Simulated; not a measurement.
**C_i (6-fold void) (0) in a 54-atom cell of C (Fd-3m)**

One charge state (0) of a self-interstitial in C (Fd-3m), run in a cell of 54 host atoms with 1 C put in.

Program: an electronic-structure code. Level of theory: plane-wave PAW DFT, PBEsol; relaxation and single points of a defect supercell. Results are calculated unless marked as measured.

## Step 1: Starting point

The cell holds 55 atoms: 55 C. Cell: a = 7.539 Å, b = 7.539 Å, c = 7.539 Å, α = 60.0°, β = 60.0°, γ = 60.0°. It derives from C (space group Fd-3m). Nearest the centre at fractional (0.708, 0.208, 0.208): C55 at 0.00 Å, C38 at 1.47 Å, C39 at 1.47 Å, C43 at 1.47 Å, C44 at 1.47 Å, C40 at 1.47 Å, C45 at 1.47 Å, C26 at 2.31 Å.

As a file:

```xyz
55
Lattice="0.0000 5.3306 5.3306 5.3306 0.0000 5.3306 5.3306 5.3306 0.0000" Properties=species:S:1:pos:R:3 pbc="T T T"
C     0.0000    0.0000    0.0000
C     0.8884    0.8884    0.8884
C     1.7769    1.7769    0.0000
C     2.6653    2.6653    0.8884
C     3.5538    3.5538    0.0000
C     4.4422    4.4422    0.8884
C     1.7769    0.0000    1.7769
C     2.6653    0.8884    2.6653
C     3.5538    1.7769    1.7769
C     4.4422    2.6653    2.6653
C     5.3306    3.5538    1.7769
C     6.2191    4.4422    2.6653
C     3.5538    0.0000    3.5538
C     4.4422    0.8884    4.4422
C     5.3306    1.7769    3.5538
C     6.2191    2.6653    4.4422
C     7.1075    3.5538    3.5538
C     7.9960    4.4422    4.4422
C     0.0000    1.7769    1.7769
C     0.8884    2.6653    2.6653
C     1.7769    3.5538    1.7769
C     2.6653    4.4422    2.6653
C     3.5538    5.3306    1.7769
C     4.4422    6.2191    2.6653
C     1.7769    1.7769    3.5538
C     2.6653    2.6653    4.4422
C     3.5538    3.5538    3.5538
C     4.4422    4.4422    4.4422
C     5.3306    5.3306    3.5538
C     6.2191    6.2191    4.4422
C     3.5538    1.7769    5.3306
C     4.4422    2.6653    6.2191
C     5.3306    3.5538    5.3306
C     6.2191    4.4422    6.2191
C     7.1075    5.3306    5.3306
C     7.9960    6.2191    6.2191
C     0.0000    3.5538    3.5538
C     0.8884    4.4422    4.4422
C     1.7769    5.3306    3.5538
C     2.6653    6.2191    4.4422
C     3.5538    7.1075    3.5538
C     4.4422    7.9960    4.4422
C     1.7769    3.5538    5.3306
C     2.6653    4.4422    6.2191
C     3.5538    5.3306    5.3306
C     4.4422    6.2191    6.2191
C     5.3306    7.1075    5.3306
C     6.2191    7.9960    6.2191
C     3.5538    3.5538    7.1075
C     4.4422    4.4422    7.9960
C     5.3306    5.3306    7.1075
C     6.2191    6.2191    7.9960
C     7.1075    7.1075    7.1075
C     7.9960    7.9960    7.9960
C     2.2211    4.8864    4.8864
```

Known beforehand: the electronic dielectric constant, 5.87, and the static one, 5.87, from a response run on this crystal (DFPT, PBEsol) at that run's own cell.

The cell's shortest repeat is 7.5 Å.

## Step 2: Relaxation, PBEsol

Random displacements of about 0.05 Å break the site symmetry at the start, so that the relaxation can reach a distorted minimum if there is one. Forces are taken on a 2×2×2 shifted mesh.

File q0.relax/input.yaml:

```yaml
crystal:
  lattice:
    - [0.0, 1.77688093, 1.77688093]
    - [1.77688093, 0.0, 1.77688093]
    - [1.77688093, 1.77688093, 0.0]
  atoms:
    - { symbol: C, position: [0.0, 0.0, 0.0] }
    - { symbol: C, position: [0.25, 0.25, 0.25] }
  supercell: [3, 3, 3]
  defects:
    - { interstitial: { symbol: C, position: [0.708333, 0.208333, 0.208333] } }
basis:
  ecutwfc: 420
  xc_grid: 2
hamiltonian:
  xc: pbesol
  pseudopotentials: { kind: paw, paw: { folder: soft_1 }, xc_functional: pbe }
kpoints:
  mp_grid: { grid: [2, 2, 2], shift: [0.5, 0.5, 0.5] }
scf:
  occupations: { method: fixed }
  max_iter: 60
output:
  forces: true
  charged_corrections: { epsilon: 5.87, static_epsilon: 5.87 }
relax:
  f_tol: 0.02
  max_steps: 80
  random_displacement: { amplitude: 0.05, seed: 5688 }
checkpoint:
  write: "../q0.relax.run"
  compress: false
  write_wavefunctions: true
  write_every: 100000
```

Started as:

```bash
$ dft run input.yaml --threads 4 --pin off --max-ram 15073MiB --backend cpu --events-out ev --progress --plain --runs-dir out
```

Numbers of over 12 decimals in the logs are rounded to 6 here.

Log:

```text
[... repeated set-up lines and file paths are left out, and long positions are rounded to six places ...]
Engine: dft, x86_64-unknown-linux-gnu
Pseudopotentials: kind: paw
Pseudopotential: C, paw, valence charge 4, recommended cutoff 420 eV (normal), soft_1/C.paw
Functional definition: PBEsol
  exchange = pbesol_x
  correlation = pbesol_c
Crystal: 55 atoms, lattice volume = 302.948 Å³
Basis set: ecut = 420 eV, 5961 PW (Γ), exchange–correlation on 108×108×108 points (8 copies of the dense FFT grid, shifted against one another)
Bands: 165, of which v1, the nominal top of the filled ones, is band 110 counted from 1 (109 counted from 0)
Symmetry: 1 space group operations
k-points: 4 of 8 (time reversal used)
Non-local potential: C, projectors of the file, l = 0: 2, l = 1: 2, l = 2: 1
PAW form: soft (Blöchl's): semilocal exchange-correlation on the pseudo side does not see the compensation charge
PAW frozen core: C, regenerated for the run's functional, and the local potential with it (the file was generated under x = pbe(κ = 0.804, μ = 0.219515), c = pbe(β = 0.066725))
PAW one-centre angular grid: C, 110 points (default); XC on 64 Gauss nodes
Initial density: superposition of atomic densities (chi_scale 0.1, normalization cell)
Initial wavefunctions: pseudopotential atomic-orbital guess
Functional: x = pbesol(κ = 0.804, μ = 0.123457), c = pbesol(β = 0.046)
SCF iter   1: F=—  HF=-13559.511005 eV  |F-HF|=—  |Δ(HF+E_count)|=         —  Δρ=1.40e-1  dr2=4.30e1  ethr=3.10e-3  ⟨swp⟩=4.2  Hψ=2276  notcnv=0  defer=210
preconditioner: auto → Resta (q_TF=auto, 2.587 Å⁻¹)  ε∞=4.4  [insulator: Δε(μ)=0.070 eV  Ē_g=17.176 eV  n_scr=88 (ndim 8)  ℏωp=31.6 eV  f_vac=0.000  ε∞_Penn≈4.4]
SCF iter   2: F=—  HF=-13548.014172 eV  |F-HF|=—  |Δ(HF+E_count)|=    1.15e1  Δρ=7.53e-2  dr2=1.24e1  ethr=3.10e-3  ⟨swp⟩=3.0  Hψ=1157  notcnv=0  defer=203
SCF iter   3: F=—  HF=-13543.296679 eV  |F-HF|=—  |Δ(HF+E_count)|=    4.72e0  Δρ=9.45e-3  dr2=3.17e-1  ethr=3.10e-3  ⟨swp⟩=2.0  Hψ=1146  notcnv=0  defer=202
SCF iter   4: F=—  HF=-13543.288392 eV  |F-HF|=—  |Δ(HF+E_count)|=   8.29e-3  Δρ=4.74e-3  dr2=7.71e-2  ethr=1.44e-4  ⟨swp⟩=3.0  Hψ=922  notcnv=0  defer=212
SCF iter   5: F=—  HF=-13543.293553 eV  |F-HF|=—  |Δ(HF+E_count)|=   5.16e-3  Δρ=2.12e-3  dr2=1.68e-2  ethr=3.51e-5  ⟨swp⟩=3.0  Hψ=715  notcnv=0  defer=212
SCF iter   6: F=—  HF=-13543.293729 eV  |F-HF|=—  |Δ(HF+E_count)|=   1.76e-4  Δρ=6.39e-4  dr2=1.22e-3  ethr=7.64e-6  ⟨swp⟩=3.8  Hψ=799  notcnv=0  defer=212
SCF iter   7: F=—  HF=-13543.293750 eV  |F-HF|=—  |Δ(HF+E_count)|=   2.15e-5  Δρ=1.66e-4  dr2=8.28e-5  ethr=5.55e-7  ⟨swp⟩=2.2  Hψ=775  notcnv=0  defer=211
SCF iter   8: F=-13543.293777 eV  HF=-13543.293775 eV  |F-HF|=1.89e-6  |Δ(HF+E_count)|=   2.52e-5  Δρ=4.23e-5  dr2=2.63e-6  ethr=4.55e-9  ⟨swp⟩=5.0  Hψ=1930  notcnv=0
SCF 1 converged in 8 iterations: F = -13543.293777 eV  dr2 = 2.63e-6
  greatest PAW one-centre occupation: 0.743 electrons in one spin orbital (limit 2), on the C atom at site 54 (counted from 0), in its partial waves of l = 0
relax step   1: F+E_penalty+E_count = -13543.29377735 eV  Δ(F+E_penalty+E_count) = +0.000e0 eV  max|allowed force component| = 4.692e0 eV/Å  Δτ_max = 0.0000 Å  (8 SCF iters, dr2 threshold 1.00e-5 eV, accepted)
[... the SCF cycles and remarks between the steps are left out from here to the last step ...]
relax step   2: F+E_penalty+E_count = -13547.13851359 eV  Δ(F+E_penalty+E_count) = -3.845e0 eV  max|allowed force component| = 2.426e0 eV/Å  Δτ_max = 0.0640 Å  (6 SCF iters, dr2 threshold 1.00e-4 eV, accepted)
relax step   3: F+E_penalty+E_count = -13549.15454240 eV  Δ(F+E_penalty+E_count) = -2.016e0 eV  max|allowed force component| = 4.571e0 eV/Å  Δτ_max = 0.2000 Å  (6 SCF iters, dr2 threshold 1.00e-4 eV, accepted)
relax step   4: F+E_penalty+E_count = -13550.24516521 eV  Δ(F+E_penalty+E_count) = -1.091e0 eV  max|allowed force component| = 3.840e0 eV/Å  Δτ_max = 0.1942 Å  (6 SCF iters, dr2 threshold 1.00e-4 eV, accepted)
relax step   5: F+E_penalty+E_count = -13551.64071415 eV  Δ(F+E_penalty+E_count) = -1.396e0 eV  max|allowed force component| = 4.084e0 eV/Å  Δτ_max = 0.1947 Å  (6 SCF iters, dr2 threshold 1.00e-4 eV, accepted)
relax step   6: F+E_penalty+E_count = -13552.95513402 eV  Δ(F+E_penalty+E_count) = -1.314e0 eV  max|allowed force component| = 3.788e0 eV/Å  Δτ_max = 0.2000 Å  (7 SCF iters, dr2 threshold 1.00e-4 eV, accepted)
relax step   7: F+E_penalty+E_count = -13553.87085451 eV  Δ(F+E_penalty+E_count) = -9.157e-1 eV  max|allowed force component| = 2.123e0 eV/Å  Δτ_max = 0.2000 Å  (8 SCF iters, dr2 threshold 1.00e-4 eV, accepted)
relax step   8: F+E_penalty+E_count = -13554.26342511 eV  Δ(F+E_penalty+E_count) = -3.926e-1 eV  max|allowed force component| = 9.115e-1 eV/Å  Δτ_max = 0.1788 Å  (7 SCF iters, dr2 threshold 1.00e-4 eV, accepted)
relax step   9: F+E_penalty+E_count = -13554.32701754 eV  Δ(F+E_penalty+E_count) = -6.359e-2 eV  max|allowed force component| = 3.653e-1 eV/Å  Δτ_max = 0.0512 Å  (6 SCF iters, dr2 threshold 1.00e-4 eV, accepted)
relax step  10: F+E_penalty+E_count = -13554.30363823 eV  Δ(F+E_penalty+E_count) = +2.338e-2 eV  max|allowed force component| = 5.852e-1 eV/Å  Δτ_max = 0.0329 Å  (6 SCF iters, dr2 threshold 2.14e-5 eV, rejected (line search))
relax step  11: F+E_penalty+E_count = -13554.33889026 eV  Δ(F+E_penalty+E_count) = -1.187e-2 eV  max|allowed force component| = 2.108e-1 eV/Å  Δτ_max = 0.0149 Å  (7 SCF iters, accepted)
relax step  12: F+E_penalty+E_count = -13554.30823883 eV  Δ(F+E_penalty+E_count) = +3.065e-2 eV  max|allowed force component| = 7.919e-1 eV/Å  Δτ_max = 0.0312 Å  (6 SCF iters, dr2 threshold 7.14e-6 eV, rejected (line search))
relax step  13: F+E_penalty+E_count = -13554.34032491 eV  Δ(F+E_penalty+E_count) = -1.435e-3 eV  max|allowed force component| = 2.213e-2 eV/Å  Δτ_max = 0.0051 Å  (7 SCF iters, accepted)
relax step  14: F+E_penalty+E_count = -13554.34037709 eV  Δ(F+E_penalty+E_count) = -5.218e-5 eV  max|allowed force component| = 2.093e-2 eV/Å  Δτ_max = 0.0009 Å  (6 SCF iters, accepted)
SCF iter   1: F=—  HF=-13554.340598 eV  |F-HF|=—  |Δ(HF+E_count)|=         —  Δρ=1.05e-4  dr2=2.52e-5  ethr=1.74e-7  ⟨swp⟩=5.0  Hψ=1306  notcnv=0  defer=195
SCF iter   2: F=—  HF=-13554.340410 eV  |F-HF|=—  |Δ(HF+E_count)|=   1.88e-4  Δρ=7.35e-5  dr2=1.56e-5  ethr=1.14e-8  ⟨swp⟩=2.5  Hψ=911  notcnv=0  defer=188
SCF iter   3: F=—  HF=-13554.340411 eV  |F-HF|=—  |Δ(HF+E_count)|=   1.16e-6  Δρ=1.14e-4  dr2=4.52e-5  ethr=7.11e-9  ⟨swp⟩=2.0  Hψ=825  notcnv=0  defer=188  recentre
SCF iter   4: F=—  HF=-13554.340408 eV  |F-HF|=—  |Δ(HF+E_count)|=   3.61e-6  Δρ=7.82e-6  dr2=1.15e-7  ethr=7.11e-9  ⟨swp⟩=2.0  Hψ=513  notcnv=0  defer=188
SCF iter   5: F=-13554.340408 eV  HF=-13554.340408 eV  |F-HF|=1.62e-9  |Δ(HF+E_count)|=   9.26e-9  Δρ=2.02e-6  dr2=6.17e-9  ethr=4.55e-11  ⟨swp⟩=4.2  Hψ=1771  notcnv=0
SCF 15 converged in 5 iterations: F = -13554.340408 eV  dr2 = 6.17e-9
relax step  15: F+E_penalty+E_count = -13554.34040765 eV  Δ(F+E_penalty+E_count) = -3.056e-5 eV  max|allowed force component| = 1.035e-2 eV/Å  Δτ_max = 0.0011 Å  (5 SCF iters, accepted)
NSCF: frozen V_eff on 4 k-points
the band table was solved once a step of the walk had ended and its energy, with any forces and stress, was formed, with the checks that follow a solve (3514 applications of the Hamiltonian). They found nothing against the state; [...]
SCF converged after 5 iterations
Free energy (F): -13554.340408 eV
Harris-Foulkes:  -13554.340408 eV  (|F-HF|=1.62e-9)
Internal energy: -13554.340408 eV  (E = F + TS)
E sigma→0 (E₀):  -13554.340408 eV
Fermi energy:    16.040526 eV
--- Per-component energies (eV) ---
  E_band       = 1027.447666
  E_kinetic    = 4998.068431
  E_local      = -3032.564213  (includes V_loc(G=0)·N_el)
  E_nonlocal   = 1275.795541
  E_hartree    = 734.703557
  E_xc         = -2621.511693
  E_vxc        = -3248.391576  (∫ρ·V_xc dr)
  E_paw        = -5288.855269  (= ΣΔE_a)
  E_vpaw       = -434.868779  (= ΣTr[D̂ρ^β])
  E_aug_tail   = 0.001092  (compensation charges beyond the density's cutoff)
  E_ewald      = -9621.138381
  E_core_change = 1.160527  (= ΣΔE_core)
  E_smearing   = -0.000000  (= −TS)
  E_closure    = 0.000000  (closes the sum)
  Σ components = -13554.340408   (vs F -13554.340408, Δ=0.00e0)
--- Forces (eV/Å), atoms counted from 1 ---
  atom   1  C      0.00108960    -0.00126517     0.00046238
  atom   2  C      0.00062546     0.00144133     0.00065786
  [... 19 atoms left out ...]
  atom  22  C     -0.00096026    -0.00034646     0.00135599
  [... 3 atoms left out ...]
  atom  26  C      0.00033581     0.00081285    -0.00019037
  [... 11 atoms left out ...]
  atom  38  C      0.00050198     0.00082183    -0.00237115
  atom  39  C     -0.00361838     0.00057231     0.00425870
  atom  40  C     -0.01035181     0.00188803     0.00393487
  [... 2 atoms left out ...]
  atom  43  C     -0.00172239    -0.00071698    -0.00065087
  atom  44  C     -0.00151832    -0.00037551     0.00296400
  atom  45  C      0.00186673     0.00180025     0.00150269
  [... 9 atoms left out ...]
  atom  55  C      0.00867248    -0.00168807    -0.00416496
  max |Σ_I F_I| component: 1.53e-4 eV/Å
--- Band table (eV) ---
  k-point 0: bands = ["-7.9674", "-6.4614", "-5.5524", "-5.4371", [... 157 left out ...] "24.6283", "24.9582", "25.0110", "25.1171"]
  k-point 1: bands = ["-7.4811", "-6.9431", "-6.4149", "-5.9133", [... 157 left out ...] "24.0284", "24.1109", "24.1548", "24.2694"]
  [... further k-points left out ...]
--- Relaxed structure (15 steps of the walk, 13 accepted, 0 SCFs on fresh bases) ---
  F+E_penalty+E_count = -13554.34040765 eV   max|allowed force component| = 1.035e-2 eV/Å
  atoms:
    - { symbol: C, position: [-0.001224, 0.002514, -0.003000] }
    - { symbol: C, position: [0.080099, 0.082069, 0.086641] }
    [... 19 atoms left out ...]
    - { symbol: C, position: [0.410248, 0.089653, 0.407225] }
    [... 3 atoms left out ...]
    - { symbol: C, position: [0.413244, 0.422575, 0.076216] }
    [... 11 atoms left out ...]
    - { symbol: C, position: [0.747686, 0.089790, 0.065984] }
    - { symbol: C, position: [0.655324, 0.013103, 0.303060] }
    - { symbol: C, position: [0.809315, 0.026539, 0.472715] }
    [... 2 atoms left out ...]
    - { symbol: C, position: [0.663524, 0.341455, -0.011592] }
    - { symbol: C, position: [0.744119, 0.427677, 0.073238] }
    - { symbol: C, position: [0.640549, 0.362861, 0.318006] }
    [... 9 atoms left out ...]
    - { symbol: C, position: [0.689500, 0.145923, 0.352551] }
```

The job ended after 51 s (4 threads of Intel Xeon Platinum 8375C at 2.90GHz (Ice Lake), shared host; peak memory 1.5 GiB; 3.2 min of CPU time).

Step by step:

| step | energy less that of the first step (eV) | largest force component (eV/Å) |
| --- | --- | --- |
| 1 | 0.0000 | 4.6923 |
| 2 | -3.8447 | 2.4264 |
| 3 | -5.8608 | 4.5707 |
| 4 | -6.9514 | 3.8405 |
| 5 | -8.3469 | 4.0839 |
| 6 | -9.6614 | 3.7876 |
| 7 | -10.5771 | 2.1226 |
| 8 | -10.9696 | 0.9115 |
| 9 | -11.0332 | 0.3653 |
| 10 | -11.0099 | 0.5852 |
| 11 | -11.0451 | 0.2108 |
| 12 | -11.0145 | 0.7919 |
| 13 | -11.0465 | 0.0221 |
| 14 | -11.0466 | 0.0209 |
| 15 | -11.0466 | 0.0104 |

Relaxation steps 10, 12 were tried and not accepted.

The atoms that moved most (Å, from the sites as typed, ahead of the random displacement, the mean shift of all atoms taken out):

| atom | dx | dy | dz | length |
| --- | --- | --- | --- | --- |
| C55 | 0.434 | 0.668 | -0.438 | 0.910 |
| C40 | -0.006 | 0.615 | 0.008 | 0.615 |
| C39 | -0.093 | -0.222 | 0.004 | 0.241 |
| C45 | 0.074 | -0.221 | 0.013 | 0.233 |
| C3 | -0.091 | 0.172 | 0.012 | 0.195 |
| C41 | 0.075 | 0.173 | 0.002 | 0.189 |
| C38 | -0.060 | -0.105 | 0.017 | 0.122 |
| C28 | 0.043 | -0.103 | -0.001 | 0.112 |

The largest force component ends at 0.0104 eV/Å, within the tolerance of 0.02 eV/Å. The energy fell by 11.05 eV, counted from the randomly displaced start.

Neighbours of C55 at the end:

| atom | distance (Å) |
| --- | --- |
| C40 | 1.279 |
| C39 | 1.391 |
| C45 | 1.395 |
| C22 | 2.152 |
| C44 | 2.156 |
| C3 | 2.172 |
| C41 | 2.173 |
| C38 | 2.195 |
| C28 | 2.197 |

Among the bonds that opened: C40–C39 1.54 to 2.17 Å; C40–C45 1.54 to 2.17 Å.

(Part 1 of 2 ends here.)

[Logs are printed without paths, hosts, clocks, repeated set-up lines and the standing remarks that a program may print on its own settings, such as how far it seeks lower states.]

[Hosts, paths, dates, database ids (printed as entryN), source tags and the programs' standing remarks are cut or masked in the printed files.]

[A defect's name tells the site on which it was built; relaxed atoms can leave that site.]

[For some hosts the program warned that the k-mesh of the response run may be too coarse for force constants and the static dielectric constant; such warnings are not shown here.]
